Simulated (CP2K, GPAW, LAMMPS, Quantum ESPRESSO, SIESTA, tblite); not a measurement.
# Which run comes nearest? Glassy 62P2O5-33BaO-4SnO2 (mol %) (124 atoms)

Density of this cell: 3.20 g/cm³. The cell holds 124 atoms: 30 P, 8 Ba, 1 Sn and 85 O. Cell: a = 12.213 Å, b = 12.213 Å, c = 12.213 Å, α = 90.0°, β = 90.0°, γ = 90.0°. 124 atoms (30 P, 8 Ba, 1 Sn, 85 O) placed at random at 3.14 g/cm³, melted at 4000 K for 10 ps at fixed volume with the Morse and Coulomb pair potential with partial charges (Pedone, Malavasi, Menziani, Cormack and Segre, J. Phys. Chem. B 110, 11780 (2006)). Quenched from 4000 K to 300 K at 50 K/ps and fixed volume, held 10 ps at zero pressure.

Geometry: as in the input.

The reference, a calculation:

| Property | Result |
| --- | --- |
| method | Kohn-Sham DFT, PBE, SSSP efficiency 1.3.0 pseudopotentials, plane waves (Quantum ESPRESSO 7.5); sssp-pbe-1.3.0-efficiency, cutoffs 60/480 Ry, Γ point |
| r.m.s. force component | 1.516 eV/Å |
| longest force | 8.48 eV/Å |
| pressure | 3.324 GPa |
| gap (highest filled to lowest empty level) | 1.2 eV |
| time | 13 min on 4 MPI ranks of Arm Neoverse V1, shared host |
| CPU time | 53 min |

**Question.** The same geometry is run in other programs. How far does each lie from the reference?
- CP2K PBE, DZVP-MOLOPT-SR, 600/50 Ry, TRS4 filter 1e-05, SCF 1e-06 (CP2K 2026.2; 4 MPI ranks)
- CP2K PBE+D4, DZVP-MOLOPT-SR, 600/50 Ry, OT DIIS (CP2K 2026.2; 4 MPI ranks)
- GPAW PBE, LCAO sz(dzp), h 0.18 Å (GPAW 26.7.0; 1 thread)
- CP2K PBE, DZVP-MOLOPT-SR, 210/50 Ry, OT DIIS (CP2K 2026.2; 2 threads)
- SIESTA PBE, SZP, shift 0.01 Ry, mesh 500 Ry (SIESTA 5.4.2; 2 MPI ranks)
- SIESTA PBE, DZP, shift 0.01 Ry, mesh 100 Ry (SIESTA 5.4.2; 2 MPI ranks)
- CP2K PBE, SZV-MOLOPT-SR, 600/50 Ry, OT DIIS (CP2K 2026.2; 2 threads)
- SIESTA PBE, SZ, shift 0.02 Ry, mesh 500 Ry (SIESTA 5.4.2; 1 thread)
- CP2K PBE, DZVP-MOLOPT-SR, 600/50 Ry, TRS4 filter 1e-06, SCF 1e-06 (CP2K 2026.2; 4 MPI ranks)
- SIESTA PBE, DZ, shift 0.01 Ry, mesh 500 Ry (SIESTA 5.4.2; 2 MPI ranks)

Differences are against the plane-wave reference, forces as r.m.s. over components; share is that over the reference's r.m.s. force, slope the least-squares factor from reference forces to these. Total energies of different programs have different zeros and aren't compared.

```tsv
run	Δ force, r.m.s. (meV/Å)	share (%)	slope	Δ pressure (GPa)	Δ gap (eV)	cores	CPU time	memory (GiB)
reference	-	-	-	-	-	4	53 min	7.0
CP2K PBE, DZVP-MOLOPT-SR, 600/50 Ry, TRS4 filter 1e-05, SCF 1e-06	240	15.8	1.065	0.781	-	4	-	-
CP2K PBE+D4, DZVP-MOLOPT-SR, 600/50 Ry, OT DIIS	189	12.5	1.052	-1.27	-0.391	4	-	-
GPAW PBE, LCAO sz(dzp), h 0.18 Å (coarse)	3194	211	1.310	-	-0.930	1	-	-
CP2K PBE, DZVP-MOLOPT-SR, 210/50 Ry, OT DIIS (coarse)	229	15.1	1.052	0.951	-0.383	2	-	-
SIESTA PBE, SZP, shift 0.01 Ry, mesh 500 Ry (coarse)	787	51.9	1.335	9.61	-	2	-	-
SIESTA PBE, DZP, shift 0.01 Ry, mesh 100 Ry (coarse)	286	18.9	1.112	2.03	-0.479	2	-	-
CP2K PBE, SZV-MOLOPT-SR, 600/50 Ry, OT DIIS (coarse)	3081	203	1.433	40.3	-1.13	2	-	-
SIESTA PBE, SZ, shift 0.02 Ry, mesh 500 Ry (coarse)	2774	183	1.388	30.1	-	1	-	-
CP2K PBE, DZVP-MOLOPT-SR, 600/50 Ry, TRS4 filter 1e-06, SCF 1e-06	237	15.6	1.065	0.770	-	4	-	-
SIESTA PBE, DZ, shift 0.01 Ry, mesh 500 Ry (coarse)	2200	145	1.282	24.1	-	2	-	-
```

Rows marked coarse were listed beforehand as settings not expected to be converged; some can still land near the reference.

CPU time is summed over cores on a shared host, where runs went side by side, so it is rough. Memory under MPI is the largest rank's times the ranks.

The PBE runs in local orbitals, coarse settings apart, differ by 16 % in each run; basis, grid and potentials can all enter. Rows with another functional or a dispersion term differ by 12 % (CP2K PBE+D4, DZVP-MOLOPT-SR, 600/50 Ry, OT DIIS), which mixes the change of model with differences of basis and potentials. Runs with settings chosen to be coarse differ by 15 % (CP2K PBE, DZVP-MOLOPT-SR, 210/50 Ry, OT DIIS) to 211 % (GPAW PBE, LCAO sz(dzp), h 0.18 Å), their programs' other errors included. The network of bonds at the start is that of the classical potential that made the cell, and needn't be the one that DFT or experiment would give. The electronic-structure runs sample only Γ, in a cell whose shortest periodic width is 12 Å.

[Logs are printed without paths, hosts, clocks, repeated set-up lines and the standing remarks that a program may print on its own settings, such as how far it seeks lower states.]

[Hosts, paths, dates, database ids (printed as entryN), source tags and the programs' standing remarks are cut or masked in the printed files.]
